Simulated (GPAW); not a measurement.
BeTe (F-43m), treated twice.

The database entry behind the starting cell differs from later determinations by our own check (an axis about 1.5 % short against later determinations), so it need not match the best structure at ambient conditions.

The structure is cubic, space group F-43m (No. 216). The conventional cell has a = 5.540 Å, b = 5.540 Å, c = 5.540 Å, α = 90.00°, β = 90.00°, γ = 90.00°. Nearest to Be lie 4 Te at 2.40 Å. Te has 4 Be at 2.40 Å nearest. Farther neighbours and most contacts between anions are not listed.

```xyz
2
Lattice="0.0000 2.7700 2.7700 2.7700 0.0000 2.7700 2.7700 2.7700 0.0000" Properties=species:S:1:pos:R:3 pbc="T T T"
Be    0.0000    0.0000    0.0000
Te    1.3850    1.3850    1.3850
```

The cell and positions come from the Crystallography Open Database and are kept as given unless a step says otherwise. Spin-orbit coupling is left out unless a run names it.

The first (GPAW, G0W0 on PBE, PAW, 6×6×6 mesh, 223 bands, screening to 175 eV, Godby-Needs plasmon pole) moved the gap on the mesh from 1.86 eV to 2.58 eV.

What gap does the second give (GPAW, G0W0 with rALDA vertex on PBE, PAW, 6×6×6 mesh, 103 bands, screening to 105 eV, Godby-Needs plasmon pole)?

2.59 eV, that is +0.01 eV from the first. 

These stock PAW sets were not made for GW; the filled d or f shell of Te lies in the frozen core, which bears on start and correction.

In the G0W0 with rALDA vertex run levels were corrected at 2 k points alone, so a gap called «on the mesh» is the least over those, and an edge elsewhere would be missed.

Measured cost of this study's runs, whether or not they are used above (GPAW, PBE, BeTe, 2 atoms, k-mesh 6×6×6, cutoff 600 eV), all on 8 MPI ranks of Intel Xeon 6975P-C (Granite Rapids), shared host:

| run | bands | screening cutoff | frequencies | wall time |
| --- | --- | --- | --- | --- |
| states at fixed density | 233 | – | – | 5.9 s |
| GW | 223 | 175 eV | plasmon pole | 8 min |
| GW | 103 | 105 eV | plasmon pole | 76 s |

Each time is that of one step. Some steps read the files of earlier runs, which need not all be listed here.

[Paths, hosts, dates, memory and timing lines, banners, echoed tables and standing remarks are left out of the program output.]

[Logs are printed without paths, hosts, clocks, repeated set-up lines and the standing remarks that a program may print on its own settings, such as how far it seeks lower states.]

[Runs of the session that timed out or met a known fault of the program may be left out.]

[Hosts, paths, dates, database ids (printed as entryN), source tags and the programs' standing remarks are cut or masked in the printed files.]
